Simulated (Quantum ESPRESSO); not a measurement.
## Magnetic state of BaCoSO from several starts

Wanted: the moments of BaCoSO and the energy of each order that was tried.

Calculated with Quantum ESPRESSO 7.5; PBE with U = 3.5 eV on Co d (ortho-atomic projectors); plane waves with GBRV 1.5 PBE potentials, no spin-orbit coupling.

Most raw output is cut from this account.

### Step 1. Set-up

It takes space group Cmcm (No. 63, orthorhombic). The conventional cell has a = 4.035 Å, b = 12.914 Å, c = 6.180 Å, α = 90.00°, β = 90.00°, γ = 90.00°. Nearest to Ba lie 4 O at 2.93 Å and 5 S at 3.24 to 3.93 Å and 7 Co at 3.36 to 3.77 Å. Nearest to Co lie 2 O at 1.97 Å and 2 S at 2.37 Å. Nearest to S lie 2 Co at 2.37 Å and 5 Ba at 3.24 to 3.93 Å. Nearest to O lie 2 Co at 1.97 Å and 4 Ba at 2.93 Å. Farther neighbours and most contacts between anions are not listed.

The cell comes from Materials Project 2023-11-01, a database of computed structures, and need not be the stable phase.

### Step 2. Start 1: ferro ++

The signs are those of the starting moments on the seeded atoms, the atoms that are given a moment.

pw.in

```
&CONTROL
  calculation = 'scf'
  prefix = 'pwscf'
  outdir = './tmp'
  pseudo_dir = './pseudo'
  disk_io = 'nowf'
/
&SYSTEM
  ibrav = 0
  celldm(1) = 8
  nat = 8
  ntyp = 4
  ecutwfc = 40
  ecutrho = 280
  nbnd = 54
  occupations = 'smearing'
  smearing = 'fd'
  degauss = 0.00367493
  nspin = 2
  starting_magnetization(1) = 0
  starting_magnetization(2) = 0.1765
  starting_magnetization(3) = 0
  starting_magnetization(4) = 0
/
&ELECTRONS
  conv_thr = 1.6d-08
  electron_maxstep = 150
  mixing_beta = 0.3
/
ATOMIC_SPECIES
Ba    137.3270 ba_pbe_v1.uspp.F.UPF
Co     58.9332 co_pbe_v1.2.uspp.F.UPF
S      32.0600 s_pbe_v1.4.uspp.F.UPF
O      15.9990 o_pbe_v1.2.uspp.F.UPF
CELL_PARAMETERS alat
   0.4766149123648   -1.5252208681147    0.0000000000000
   0.4766149123648    1.5252208681147    0.0000000000000
   0.0000000000000    0.0000000000000    1.4597057168843
ATOMIC_POSITIONS crystal
Ba      0.6136220000    0.3863780000    0.2500000000
Ba      0.3863780000    0.6136220000    0.7500000000
Co      0.9056390000    0.0943610000    0.2500000000
Co      0.0943610000    0.9056390000    0.7500000000
S       0.3095670000    0.6904330000    0.2500000000
S       0.6904330000    0.3095670000    0.7500000000
O       0.0000000000    0.0000000000    0.5000000000
O       0.0000000000    0.0000000000    0.0000000000
K_POINTS automatic
6 6 6 0 0 0
HUBBARD {ortho-atomic}
U Co-3d 3.5000
```

On the command line:

```console
$ OMP_NUM_THREADS=1 mpirun -n 4 pw.x -nk 4 -in pw.in > pw.out
```

The job ended after 3.2 min (4 MPI ranks of Intel Xeon 6975P-C (Granite Rapids), shared host; peak memory 1.6 GiB; 13 min of CPU time).

Spin moment in the atom's sphere by atom:

```csv
atom,spin moment in the atom's sphere (μB)
Ba1,0.00
Ba2,0.00
Co3,2.41
Co4,2.41
S5,0.07
S6,0.07
O7,0.16
O8,0.16
```

Numbers from this step:

```yaml
smearing_term_ts: 1.37e-7 eV
magnetization: 6 μB
absolute_magnetization: 6.037 μB
final_state: ferromagnetic
```

### Step 3. Run 2 (antiferro +−)

Edit pw.in of step 2 so:

```diff
@@ -11,6 +11,6 @@
   nat = 8
-  ntyp = 4
+  ntyp = 5
   ecutwfc = 40
   ecutrho = 280
-  nbnd = 54
+  nbnd = 51
   occupations = 'smearing'
@@ -21,4 +21,5 @@
   starting_magnetization(2) = 0.1765
-  starting_magnetization(3) = 0
+  starting_magnetization(3) = -0.1765
   starting_magnetization(4) = 0
+  starting_magnetization(5) = 0
 /
@@ -31,3 +32,4 @@
 Ba    137.3270 ba_pbe_v1.uspp.F.UPF
-Co     58.9332 co_pbe_v1.2.uspp.F.UPF
+Co1    58.9332 co_pbe_v1.2.uspp.F.UPF
+Co2    58.9332 co_pbe_v1.2.uspp.F.UPF
 S      32.0600 s_pbe_v1.4.uspp.F.UPF
@@ -41,4 +43,4 @@
 Ba      0.3863780000    0.6136220000    0.7500000000
-Co      0.9056390000    0.0943610000    0.2500000000
-Co      0.0943610000    0.9056390000    0.7500000000
+Co1     0.9056390000    0.0943610000    0.2500000000
+Co2     0.0943610000    0.9056390000    0.7500000000
 S       0.3095670000    0.6904330000    0.2500000000
@@ -50,2 +52,3 @@
 HUBBARD {ortho-atomic}
-U Co-3d 3.5000
+U Co1-3d 3.5000
+U Co2-3d 3.5000
```

It took 8.8 min on 4 MPI ranks; peak memory 1.6 GiB; 35 min of CPU time.

Spin moment in the atom's sphere by atom:

```csv
atom,spin moment in the atom's sphere (μB)
Ba1,0.00
Ba2,0.00
Co3,2.29
Co4,-2.39
S5,0.11
S6,-0.04
O7,0.02
O8,0.02
```

Numbers from this step:

| Item | Value |
| --- | --- |
| smearing term TS | 0.02755 eV |
| magnetization | 0 μB |
| absolute magnetization | 5.678 μB |
| final state | antiferromagnetic |

### Step 4. Start 3: no spin polarisation

Edit pw.in of step 3 so:

```diff
@@ -11,3 +11,3 @@
   nat = 8
-  ntyp = 5
+  ntyp = 4
   ecutwfc = 40
@@ -18,8 +18,2 @@
   degauss = 0.00367493
-  nspin = 2
-  starting_magnetization(1) = 0
-  starting_magnetization(2) = 0.1765
-  starting_magnetization(3) = -0.1765
-  starting_magnetization(4) = 0
-  starting_magnetization(5) = 0
 /
@@ -32,4 +26,3 @@
 Ba    137.3270 ba_pbe_v1.uspp.F.UPF
-Co1    58.9332 co_pbe_v1.2.uspp.F.UPF
-Co2    58.9332 co_pbe_v1.2.uspp.F.UPF
+Co     58.9332 co_pbe_v1.2.uspp.F.UPF
 S      32.0600 s_pbe_v1.4.uspp.F.UPF
@@ -43,4 +36,4 @@
 Ba      0.3863780000    0.6136220000    0.7500000000
-Co1     0.9056390000    0.0943610000    0.2500000000
-Co2     0.0943610000    0.9056390000    0.7500000000
+Co      0.9056390000    0.0943610000    0.2500000000
+Co      0.0943610000    0.9056390000    0.7500000000
 S       0.3095670000    0.6904330000    0.2500000000
@@ -52,3 +45,2 @@
 HUBBARD {ortho-atomic}
-U Co1-3d 3.5000
-U Co2-3d 3.5000
+U Co-3d 3.5000
```

Wall time 87 s (4 MPI ranks); peak memory 1.3 GiB.

Numbers from this step:

```
smearing term TS : 0.06463 eV
final state      : non-magnetic (no spin polarisation)
```

### Step 5. A faulty input

As a test, an input with a fault in it is run.

Edit pw.in of step 4 so:

```diff
@@ -9,3 +9,2 @@
   ibrav = 0
-  celldm(1) = 8
   nat = 8
@@ -14,3 +13,3 @@
   ecutrho = 280
-  nbnd = 51
+  nbnd = 54
   occupations = 'smearing'
@@ -18,2 +17,8 @@
   degauss = 0.00367493
+  nspin = 2
+  noncolin = .true.
+  starting_magnetization(1) = 0
+  starting_magnetization(2) = 0.1765
+  starting_magnetization(3) = 0
+  starting_magnetization(4) = 0
 /
@@ -21,3 +26,3 @@
   conv_thr = 1.6d-08
-  electron_maxstep = 150
+  electron_maxstep = 75
   mixing_beta = 0.3
@@ -29,6 +34,6 @@
 O      15.9990 o_pbe_v1.2.uspp.F.UPF
-CELL_PARAMETERS alat
-   0.4766149123648   -1.5252208681147    0.0000000000000
-   0.4766149123648    1.5252208681147    0.0000000000000
-   0.0000000000000    0.0000000000000    1.4597057168843
+CELL_PARAMETERS angstrom
+   2.0177100000   -6.4568970000    0.0000000000
+   2.0177100000    6.4568970000    0.0000000000
+   0.0000000000    0.0000000000    6.1795440000
 ATOMIC_POSITIONS crystal
```

Elapsed: 0.85 s, on 4 MPI ranks; peak memory 0.05 GiB.

The program refused the input before any cycle.

The program's message: “iosys (1): noncolin .and. nspin==2 are conflicting flags”

The fault put into the input: nspin and noncolin together.

### Step 6. Energies of the orders

An order is kept where moments of 0.15 μB or more survive with the typed signs; meshes match where a doubled cell samples the same k points as the first cell.

Orders:

```csv
start,final state,typed order kept,energy over the lowest (meV a seeded atom),largest site moment (μB),net moment (μB a cell of the first run),mesh matched,CPU time (s)
ferro ++,ferromagnetic,yes,0,2.413,6,yes,756.2
antiferro +-,antiferromagnetic,yes,574,2.394,7.22e-4,yes,2107
no spin polarisation,non-magnetic,-,2107,0,0,yes,347.5
```

### Step 7. Fillings of the first corrected shells

```csv
start,type,spin,occupation numbers
ferro ++,Co,up,0.982 0.983 0.987 0.994 0.994
ferro ++,Co,down,0.132 0.133 0.138 0.971 0.979
ferro ++,Co,up,0.982 0.983 0.987 0.994 0.994
ferro ++,Co,down,0.132 0.133 0.138 0.971 0.979
antiferro +-,Co1,up,0.974 0.980 0.981 0.991 0.993
antiferro +-,Co1,down,0.129 0.143 0.445 0.775 0.970
antiferro +-,Co2,up,0.096 0.119 0.160 0.967 0.980
antiferro +-,Co2,down,0.980 0.982 0.983 0.992 0.994
```

### Step 8. What came out

| Item | Value |
| --- | --- |
| moments, largest by run | 2.41, 2.39, 0 μB |
| spread of the energies of the runs with moments | 574 meV a seeded atom |

What this shows: Under a U these runs seem to end in unlike orbital states: the fillings of their corrected shells differ, or their energies lie too far apart for exchange alone. The differences are then no exchange energies, and the ranking says little of the magnetic order. Seeding all runs from one set of occupation matrices is the usual remedy.

[Logs and program files are shortened in this print: banners, set-up blocks, solver, clock and traceback lines can be left out without a mark of their own.]

[Logs are printed without paths, hosts, clocks, repeated set-up lines and the standing remarks that a program may print on its own settings, such as how far it seeks lower states.]

[Hosts, paths, dates, database ids (printed as entryN), source tags and the programs' standing remarks are cut or masked in the printed files.]

[Where a cell is said to come from a database of computed structures, the database is the Materials Project.]
